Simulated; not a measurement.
## Changed inputs in constrained RPA: CuCl (R3m)

What does U in CuCl (R3m) depend on besides the window?

Main program and level: unnamed code; constrained RPA on LDA, plane waves, PAW.

## Step 1: The starting structure

Symmetry: R3m, No. 160, trigonal system. Conventional cell: a = 3.834 Å, b = 3.834 Å, c = 9.206 Å, α = 90.00°, β = 90.00°, γ = 120.00°. Nearest to Cu lie 4 Cl at 2.32 to 2.38 Å. Cl has 4 Cu at 2.32 to 2.38 Å nearest. Farther neighbours and most contacts between anions are not listed.

Structure file:

```cif
data_structure
_symmetry_space_group_name_H-M 'R3m:H'
_symmetry_Int_Tables_number 160
_cell_length_a 3.8343
_cell_length_b 3.8343
_cell_length_c 9.2057
_cell_angle_alpha 90.000
_cell_angle_beta 90.000
_cell_angle_gamma 120.000
_cell_volume 117.21
loop_
_atom_site_label
_atom_site_type_symbol
_atom_site_symmetry_multiplicity
_atom_site_Wyckoff_symbol
_atom_site_fract_x
_atom_site_fract_y
_atom_site_fract_z
_atom_site_occupancy
Cu1 Cu 3 a 0.33333 0.66667 0.67937 1
Cl1 Cl 3 a 0.33333 0.66667 0.42096 1
```

The cell and positions are those that the Materials Project relaxed with its own functionals (PBE, PBE+U or r2SCAN), kept fixed. This is not the form that CuCl usually takes at ambient conditions. The program's search for lower electronic states was switched off, so nothing shows that the state found is the lowest. The default PAW set here is soft_2. Its files were made with PBE.

## Step 2: Base: Cu d, bands v5 to v1, 6×6×6 mesh, medium accuracy

Constrained RPA screens the interaction with every transition except those inside the target bands, which a later many-body model would treat itself.

input.yaml

```yaml
crystal:
  lattice:
    - [-2.67431537, -2.67431537, -0.11312319]
    - [-2.59987936, 0.11139289, -2.74680563]
    - [0.11139289, -2.59987936, -2.74680563]
  atoms:
    - { symbol: Cu, position: [0.987294, 0.987294, 0.987294] }
    - { symbol: Cl, position: [0.245706, 0.245706, 0.245706] }
kpoints:
  mp_grid: { grid: [8, 8, 8] }
hamiltonian:
  xc: lda
scf:
  occupations: { method: gaussian, width: 0.08 }
  n_extra_bands: 19
  max_iter: 150
  lower_state_search: "off"
output:
  crpa:
    kmesh: [6, 6, 6]
    target_bands: [v5, v1]
    projections: [{ species: Cu, l: d, shell: 3 }]
  local_orbitals:
    kmesh: [6, 6, 6]
    orbitals: [{ species: Cu, l: d, shell: 3 }]
    window: { bands: [v5, v1] }
    seedname: lo
```

Run with:

```sh
$ dft run input.yaml --threads 4 --pin off --max-ram 9216MiB --backend cpu --events-out ev --progress --plain --runs-dir out
```

Numbers of over 12 decimals in the logs are rounded to 6 here.

Output:

```text
scf.n_extra_bands = 19 over 13 filled bands (N_el = 26.0): the run solves 32 bands
Engine: dft, x86_64-unknown-linux-gnu
Pseudopotentials: kind: paw
Pseudopotential: Cu, paw, valence charge 19, recommended cutoff 420 eV (normal), Cu.paw
Pseudopotential: Cl, paw, valence charge 7, recommended cutoff 420 eV (normal), Cl.paw
Functional definition: SPW92
  exchange = slater_x
  correlation = pw_c
Crystal: 2 atoms, lattice volume = 39.070 Å³
Basis set: ecut = 420 eV, 749 PW (Γ)
Bands: 32, of which v1, the nominal top of the filled ones, is band 13 counted from 1 (12 counted from 0)
Symmetry: 6 space group operations
Space group: R3m (ITA 160), of the structure as read, at distance tolerance 3.4e-5 Å
k-points: 65 of 512 (time reversal used)
Non-local potential: Cu, projectors of the file, l = 0: 3, l = 1: 2, l = 2: 3, l = 3: 1
Non-local potential: Cl, projectors of the file, l = 0: 2, l = 1: 2, l = 2: 2
PAW form: soft (Blöchl's): semilocal exchange-correlation on the pseudo side does not see the compensation charge
PAW frozen core: Cu, regenerated for the run's functional, and the local potential with it (the file was generated under x = pbe(κ = 0.804, μ = 0.219515), c = pbe(β = 0.066725))
PAW frozen core: Cl, regenerated for the run's functional, and the local potential with it (the file was generated under x = pbe(κ = 0.804, μ = 0.219515), c = pbe(β = 0.066725))
PAW one-centre angular grid: Cu, 590 points (default); XC on 64 Gauss nodes
PAW one-centre angular grid: Cl, 110 points (default); XC on 64 Gauss nodes
Initial density: superposition of atomic densities (neutral atoms: chi_scale 0, normalization atom), corrected by the library's trained network
Initial wavefunctions: pseudopotential atomic-orbital guess
Functional: x = slater, c = lda
SCF iter   1: F=—  HF=-7600.504735 eV  |F-HF|=—  |Δ(HF+E_count)|=         —  Δρ=1.60e-2  dr2=5.54e-2  ethr=1.77e-3  ⟨swp⟩=5.1  Hψ=9748  notcnv=0  defer=535
preconditioner: auto → none  [insulator: Δε(μ)=0.238 eV  Ē_g=21.630 eV  σ=0.080 eV  W_gap=0.96  n_scr=14 (ndim 8)  ℏωp=25.2 eV  f_vac=0.139  D(μ)=0.01/eV (n_scr^D=0)  ε∞_Penn≈2.4]
SCF iter   2: F=—  HF=-7600.505245 eV  |F-HF|=—  |Δ(HF+E_count)|=   5.10e-4  Δρ=1.47e-2  dr2=5.44e-2  ethr=2.13e-4  ⟨swp⟩=3.0  Hψ=3785  notcnv=0  defer=895
SCF iter   3: F=—  HF=-7600.489926 eV  |F-HF|=—  |Δ(HF+E_count)|=   1.53e-2  Δρ=4.44e-3  dr2=3.55e-3  ethr=2.09e-4  ⟨swp⟩=2.1  Hψ=1888  notcnv=0  defer=895
SCF iter   4: F=—  HF=-7600.489279 eV  |F-HF|=—  |Δ(HF+E_count)|=   6.47e-4  Δρ=1.25e-3  dr2=2.48e-4  ethr=1.37e-5  ⟨swp⟩=1.0  Hψ=2600  notcnv=0  defer=867
SCF iter   5: F=—  HF=-7600.489225 eV  |F-HF|=—  |Δ(HF+E_count)|=   5.42e-5  Δρ=1.19e-4  dr2=3.05e-6  ethr=9.53e-7  ⟨swp⟩=1.0  Hψ=1185  notcnv=0  defer=867
[...]
cRPA screening: q 2/216
cRPA screening: q 8/216 (q-point 3)
cRPA screening: q 14/216 (q-point 4)
cRPA screening: q 17/216 (q-point 8)
cRPA screening: q 23/216 (q-point 9)
cRPA screening: q 35/216 (q-point 10)
cRPA screening: q 47/216 (q-point 11)
cRPA screening: q 59/216 (q-point 12)
cRPA screening: q 65/216 (q-point 15)
[...]
cRPA screening: q 198/216 (q-point 89)
cRPA screening: q 204/216 (q-point 94)
cRPA screening: q 210/216 (q-point 95)
cRPA screening: q 216/216 (q-point 130)
SCF converged after 6 iterations
Free energy (F): -7600.489225 eV
Harris-Foulkes:  -7600.489225 eV  (|F-HF|=1.20e-8)
Internal energy: -7600.489224 eV  (E = F + TS)
E sigma→0 (E₀):  -7600.489224 eV
Entropy (-TS):   -0.000000 eV (-0.000 meV/atom)
Fermi energy:    7.360981 eV
--- Per-component energies (eV) ---
  E_band       = -522.204870
  E_kinetic    = 461.844629
  E_local      = -5846.806581  (includes V_loc(G=0)·N_el)
  E_nonlocal   = 441.153699
  E_hartree    = 2565.805501
  E_xc         = -192.088546
  E_vxc        = -233.209146  (∫ρ·V_xc dr)
  E_paw        = -2232.902585  (= ΣΔE_a)
  E_vpaw       = -476.790705  (= ΣTr[D̂ρ^β])
  E_aug_tail   = 0.000301  (compensation charges beyond the density's cutoff)
  E_ewald      = -2798.135796
  E_core_change = 0.640152  (= ΣΔE_core)
  E_smearing   = -0.000000  (= −TS)
  E_closure    = -0.000000  (closes the sum)
  Σ components = -7600.489225   (vs F -7600.489225, Δ=0.00e0)
--- Band table (eV; the first three rows and the last of 65) ---
  k-point 0: bands = [... 9 lower, 5.5310, 7.0266, 7.1546, 7.1546, 7.5569, 13.6240, 13.6240, 13.9423, ... 15 higher]
  k-point 1: bands = [... 9 lower, 5.5235, 6.7027, 6.9893, 7.0567, 8.2623, 13.3279, 13.8613, 14.0859, ... 15 higher]
  k-point 2: bands = [... 9 lower, 5.5309, 6.1951, 6.8193, 6.8316, 9.2623, 13.0459, 14.2750, 14.2976, ... 15 higher]
  k-point 64: bands = [... 9 lower, 5.6191, 5.7325, 6.6117, 6.6117, 9.7607, 13.9074, 13.9824, 13.9824, ... 15 higher]
--- cRPA (band scheme, projected local orbitals): target bands 9..13 (1-based), 5 Wannier function(s), 6×6×6 mesh, 26 bands' worth read of 31 solved, ecut_chi 136.0 eV, v(q+G=0) probe_charge, pair densities all_electron ---
  bands read: the sum over 26 bands ends inside a degenerate multiplet in 2 slots, whose members it reads at an even weight; the widest, k=43: bands 26 to 27 (counted from 1) at 1/2 each
  χ-basis size per q: N_G = 135..150
  window electrons = 10.0000, filled by tetrahedron_uncorrected; constrained ε̄⁻¹(q = 0, 0) head = 0.095211; min gauge Gram eig = 0.6783
  Kanamori averages over each shell's own Wannier functions (sites counted from 0, functions from 1):
    Site 0, 3D, 5 of 5 d orbitals (Wannier functions 1, 2, 3, 4, 5; wannier90's mr 1, 2, 3, 4, 5):
      screened: U = 5.6701 eV, U' = 4.3948 eV, J = 0.6483 eV
      screened d-shell averages: U_bar = F0 = 4.6499 eV, J_bar = 0.9033 eV
      screened, to within: U = 4.8e-3 eV, U' = 4.8e-3 eV, J = 8.3e-4 eV
      screened d-shell averages, to within: U_bar = 3.5e-3 eV, J_bar = 1.2e-3 eV
      bare: V = 23.7670 eV, V' = 22.1743 eV, J = 0.8037 eV
      bare d-shell averages: V_bar = F0 = 22.4928 eV, J_bar = 1.1222 eV
  Hermiticity witness max|P − P†| over intra, direct and exchange elements: 1.07e-14 eV (screened), 7.11e-15 eV (bare)
  Reality witness max|Im| over intra, direct and exchange elements: 6.94e-10 eV (screened), 2.32e-12 eV (bare)
```

Run time: 10 min. Hardware: 4 threads of Intel Xeon Platinum 8488C (Sapphire Rapids), shared host; peak memory 0.61 GiB.

This step gave:

| Property | Result |
| --- | --- |
| U | 5.670 eV |
| U prime (inter-orbital) | 4.395 eV |
| J | 0.6483 eV |
| bare V | 23.77 eV |
| bare J | 0.8037 eV |
| stated bound on U | 0.004747 eV |
| U over bare V | 0.2386 |
| electrons in the window | 10 |
| head of the constrained inverse dielectric matrix | 0.09521 |
| least eigenvalue of the projection's overlap | 0.6783 |
| target functions | 5 |
| bands in the sums | 26 |
| r.m.s. miss of the model bands | 0.007938 eV |
| width of the target bands | 1.875 eV |
| weight of the projected orbitals in the window | 0.8940 |

On the Cu d shell, screening brings the on-site interaction from 23.8 eV down to U = 5.67 eV.

## Step 3: Changed: 4×4×4 mesh

input.yaml: that of step 2 with these lines changed.

```diff
@@ -19,9 +19,4 @@
   crpa:
-    kmesh: [6, 6, 6]
+    kmesh: [4, 4, 4]
     target_bands: [v5, v1]
     projections: [{ species: Cu, l: d, shell: 3 }]
-  local_orbitals:
-    kmesh: [6, 6, 6]
-    orbitals: [{ species: Cu, l: d, shell: 3 }]
-    window: { bands: [v5, v1] }
-    seedname: lo
```

Output:

```text
[...]
Crystal: 2 atoms, lattice volume = 39.070 Å³
Basis set: ecut = 420 eV, 749 PW (Γ)
Bands: 32, of which v1, the nominal top of the filled ones, is band 13 counted from 1 (12 counted from 0)
Symmetry: 6 space group operations
[...]
k-points: 65 of 512 (time reversal used)
[...]
SCF iter   1: F=—  HF=-7600.504735 eV  |F-HF|=—  |Δ(HF+E_count)|=         —  Δρ=1.60e-2  dr2=5.54e-2  ethr=1.77e-3  ⟨swp⟩=5.1  Hψ=9748  notcnv=0  defer=535
[...]
SCF iter   6: F=-7600.489225 eV  HF=-7600.489225 eV  |F-HF|=1.20e-8  |Δ(HF+E_count)|=   1.35e-7  Δρ=9.65e-6  dr2=2.54e-8  ethr=3.85e-10  ⟨swp⟩=7.4  Hψ=11160  notcnv=0
SCF 1 converged in 6 iterations: F = -7600.489225 eV  dr2 = 2.54e-8
[...]
NSCF: frozen V_eff on 13 k-points
[...]
cRPA screening: q 1/64
cRPA screening: q 2/64
cRPA screening: q 8/64 (q-point 3)
cRPA screening: q 11/64 (q-point 6)
cRPA screening: q 17/64 (q-point 7)
[...]
E sigma→0 (E₀):  -7600.489224 eV
Entropy (-TS):   -0.000000 eV (-0.000 meV/atom)
Fermi energy:    7.360981 eV
[...]
--- Band table (eV; the first three rows and the last of 65) ---
  k-point 0: bands = [... 9 lower, 5.5310, 7.0266, 7.1546, 7.1546, 7.5569, 13.6240, 13.6240, 13.9423, ... 15 higher]
  k-point 1: bands = [... 9 lower, 5.5235, 6.7027, 6.9893, 7.0567, 8.2623, 13.3279, 13.8613, 14.0859, ... 15 higher]
  k-point 2: bands = [... 9 lower, 5.5309, 6.1951, 6.8193, 6.8316, 9.2623, 13.0459, 14.2750, 14.2976, ... 15 higher]
  k-point 64: bands = [... 9 lower, 5.6191, 5.7325, 6.6117, 6.6117, 9.7607, 13.9074, 13.9824, 13.9824, ... 15 higher]
[...]
χ-basis size per q: N_G = 137..150
[...]
screened: U = 5.4832 eV, U' = 4.2070 eV, J = 0.6492 eV
      screened d-shell averages: U_bar = F0 = 4.4622 eV, J_bar = 0.9044 eV
      screened, to within: U = 4.8e-3 eV, U' = 4.8e-3 eV, J = 8.4e-4 eV
      screened d-shell averages, to within: U_bar = 3.5e-3 eV, J_bar = 1.2e-3 eV
      bare: V = 23.8019 eV, V' = 22.2090 eV, J = 0.8042 eV
      bare d-shell averages: V_bar = F0 = 22.5275 eV, J_bar = 1.1228 eV
[...]
[key lines of the parts left out:]
SCF converged after 6 iterations
Free energy (F): -7600.489225 eV
```

The job ended after 74 s (4 threads; peak memory 0.49 GiB).

Numbers from this step:

- U: 5.483 eV
- U prime (inter-orbital): 4.207 eV
- J: 0.6492 eV
- bare V: 23.80 eV
- bare J: 0.8042 eV
- stated bound on U: 0.004759 eV
- U over bare V: 0.2304
- electrons in the window: 10
- head of the constrained inverse dielectric matrix: 0.04356
- least eigenvalue of the projection's overlap: 0.6783
- target functions: 5
- bands in the sums: 26
- width of the target bands: 1.875 eV
- weight of the projected orbitals in the window: 0.8940

On the Cu d shell, screening brings the on-site interaction from 23.8 eV down to U = 5.48 eV.

## Step 4: Changed: 2×2×2 mesh

input.yaml: that of step 3 with these lines changed.

```diff
@@ -19,3 +19,3 @@
   crpa:
-    kmesh: [4, 4, 4]
+    kmesh: [2, 2, 2]
     target_bands: [v5, v1]
```

Output:

```text
[...]
Crystal: 2 atoms, lattice volume = 39.070 Å³
Basis set: ecut = 420 eV, 749 PW (Γ)
Bands: 32, of which v1, the nominal top of the filled ones, is band 13 counted from 1 (12 counted from 0)
Symmetry: 6 space group operations
[...]
k-points: 65 of 512 (time reversal used)
[...]
χ-basis size per q: N_G = 137..146
[...]
screened: U = 4.3799 eV, U' = 3.1449 eV, J = 0.6321 eV
      screened d-shell averages: U_bar = F0 = 3.3919 eV, J_bar = 0.8791 eV
      screened, to within: U = 5.2e-3 eV, U' = 5.2e-3 eV, J = 8.6e-4 eV
      screened d-shell averages, to within: U_bar = 3.9e-3 eV, J_bar = 1.2e-3 eV
      bare: V = 23.6514 eV, V' = 22.0888 eV, J = 0.7899 eV
      bare d-shell averages: V_bar = F0 = 22.4013 eV, J_bar = 1.1025 eV
[...]
[key lines of the parts left out:]
SCF converged after 6 iterations
Free energy (F): -7600.489225 eV
Fermi energy:    7.360981 eV
```

Elapsed: 5.2 s, on 4 threads; peak memory 0.49 GiB.

This step gave:

| Quantity | Value |
| --- | --- |
| U | 4.380 eV |
| U prime (inter-orbital) | 3.145 eV |
| J | 0.6321 eV |
| bare V | 23.65 eV |
| bare J | 0.7899 eV |
| stated bound on U | 0.005177 eV |
| U over bare V | 0.1852 |
| electrons in the window | 10 |
| head of the constrained inverse dielectric matrix | 0.007919 |
| least eigenvalue of the projection's overlap | 0.6783 |
| target functions | 5 |
| bands in the sums | 26 |
| width of the target bands | 1.875 eV |
| weight of the projected orbitals in the window | 0.8940 |

On the Cu d shell, screening brings the on-site interaction from 23.7 eV down to U = 4.38 eV.

## Step 5: Changed: sums over states on smooth products

input.yaml: that of step 4 with these lines changed.

```diff
@@ -19,4 +19,8 @@
   crpa:
-    kmesh: [2, 2, 2]
+    kmesh: [6, 6, 6]
     target_bands: [v5, v1]
     projections: [{ species: Cu, l: d, shell: 3 }]
+    accuracy: sum_over_states
+    pair_densities: pseudo
+    n_empty_bands: 26
+    ecut_chi: 136
```

Output:

```text
[...]
Crystal: 2 atoms, lattice volume = 39.070 Å³
Basis set: ecut = 420 eV, 749 PW (Γ)
Bands: 32, of which v1, the nominal top of the filled ones, is band 13 counted from 1 (12 counted from 0)
Symmetry: 6 space group operations
[...]
k-points: 65 of 512 (time reversal used)
[...]
χ-basis size per q: N_G = 135..150
[...]
U and J over all bands: no bound (output.crpa.accuracy: sum_over_states); those below are of the sums over the bands read on the sphere of ecut_chi alone
[...]
screened: U = 6.4913 eV, U' = 4.9596 eV, J = 0.7734 eV
      screened d-shell averages: U_bar = F0 = 5.2660 eV, J_bar = 1.0797 eV
      bare: V = 23.7670 eV, V' = 22.1743 eV, J = 0.8037 eV
      bare d-shell averages: V_bar = F0 = 22.4928 eV, J_bar = 1.1222 eV
[...]
[key lines of the parts left out:]
SCF converged after 6 iterations
Free energy (F): -7600.489225 eV
Fermi energy:    7.360981 eV
```

Run time: 18 s. Hardware: 4 threads; peak memory 0.53 GiB.

This variant gives U = 6.49 eV against 5.67 eV. It is a finite sum over empty states with no bound on its error and stays out of the table below.

## Step 6: Changed: accuracy low

input.yaml: that of step 5 with these lines changed.

```diff
@@ -22,5 +22,2 @@
     projections: [{ species: Cu, l: d, shell: 3 }]
-    accuracy: sum_over_states
-    pair_densities: pseudo
-    n_empty_bands: 26
-    ecut_chi: 136
+    accuracy: low
```

Output:

```text
[...]
Crystal: 2 atoms, lattice volume = 39.070 Å³
Basis set: ecut = 420 eV, 749 PW (Γ)
Bands: 32, of which v1, the nominal top of the filled ones, is band 13 counted from 1 (12 counted from 0)
Symmetry: 6 space group operations
[...]
k-points: 65 of 512 (time reversal used)
[...]
χ-basis size per q: N_G = 135..150
[...]
screened: U = 5.6656 eV, U' = 4.3909 eV, J = 0.6479 eV
      screened d-shell averages: U_bar = F0 = 4.6458 eV, J_bar = 0.9029 eV
      screened, to within: U = 7.0e-2 eV, U' = 7.0e-2 eV, J = 8.1e-3 eV
      screened d-shell averages, to within: U_bar = 5.8e-2 eV, J_bar = 1.2e-2 eV
      bare: V = 23.7670 eV, V' = 22.1743 eV, J = 0.8037 eV
      bare d-shell averages: V_bar = F0 = 22.4928 eV, J_bar = 1.1222 eV
[...]
[key lines of the parts left out:]
SCF converged after 6 iterations
Free energy (F): -7600.489225 eV
Fermi energy:    7.360981 eV
```

Elapsed: 6.4 min, on 4 threads; peak memory 0.56 GiB.

This step gave:

* U: 5.666 eV
* U prime (inter-orbital): 4.391 eV
* J: 0.6479 eV
* bare V: 23.77 eV
* bare J: 0.8037 eV
* stated bound on U: 0.06986 eV
* U over bare V: 0.2384
* electrons in the window: 10
* head of the constrained inverse dielectric matrix: 0.09521
* least eigenvalue of the projection's overlap: 0.6783
* target functions: 5
* bands in the sums: 26
* width of the target bands: 1.875 eV
* weight of the projected orbitals in the window: 0.8940

On the Cu d shell, screening brings the on-site interaction from 23.8 eV down to U = 5.67 eV.

## Step 7: Changed: sums without a band count

input.yaml: that of step 6 with these lines changed.

```diff
@@ -22,2 +22,2 @@
     projections: [{ species: Cu, l: d, shell: 3 }]
-    accuracy: low
+    accuracy: sum_over_states
```

Output:

```text
Error: 2 input errors — fix all and re-run
  1. invalid value for `output.crpa.n_empty_bands`: is left out, and the sums over bands alone (accuracy: sum_over_states under output.crpa) have no default for it, since their result follows it; type one, or take accuracy: low, medium or high under output.crpa
  2. invalid value for `output.crpa.ecut_chi`: is left out, and the sums over bands alone (accuracy: sum_over_states under output.crpa) have no default for it, since their result follows it; type one, or take accuracy: low, medium or high under output.crpa
```

Wall time 0.12 s (4 threads); peak memory 0.1 GiB.

The input was rejected at the start.

The program's message: “Error: 2 input errors — fix all and re-run”

The fault put into this input: sums without a band count.

## Step 8: Side by side

Times are wall times on 4 threads of Intel Xeon Platinum 8488C (Sapphire Rapids), shared host, good to a factor of about two.

| run | bare V (eV) | U (eV) | J (eV) | bound on U (eV) | width (eV) | time |
| --- | --- | --- | --- | --- | --- | --- |
| target window | 23.77 | 5.670 | 0.648 | 0.0047 | 1.88 | 10 min |
| 4×4×4 mesh | 23.80 | 5.483 | 0.649 | 0.0048 | 1.88 | 74 s |
| 2×2×2 mesh | 23.65 | 4.380 | 0.632 | 0.0052 | 1.88 | 5.2 s |
| accuracy low | 23.77 | 5.666 | 0.648 | 0.0699 | 1.88 | 6.4 min |

## Step 9: Results

```
target window : U 5.67 eV, J 0.65 eV
4×4×4 mesh    : U 5.48 eV, J 0.65 eV
2×2×2 mesh    : U 4.38 eV, J 0.63 eV
accuracy low  : U 5.67 eV, J 0.65 eV
```

**Reading.** 4×4×4 mesh moves U by −0.19 eV at 0.12 times the time. 2×2×2 mesh moves U by −1.29 eV at 0.0085 times the time. Accuracy low moves U by −0.005 eV (within the solver's bounds, for the mean over orbitals). The printed bound covers the solver alone, not the mesh, and no denser mesh than the base was run. The parent state is non-magnetic and the interaction static (zero frequency); U depends on the window and the orbitals, so it belongs to this model alone.

[Paths, hosts, dates, memory and timing lines, banners, echoed tables and standing remarks are left out of the program output.]

[Logs are printed without paths, hosts, clocks, repeated set-up lines and the standing remarks that a program may print on its own settings, such as how far it seeks lower states.]

[Runs of the session that timed out or met a known fault of the program may be left out.]

[Hosts, paths, dates, database ids (printed as entryN), source tags and the programs' standing remarks are cut or masked in the printed files.]
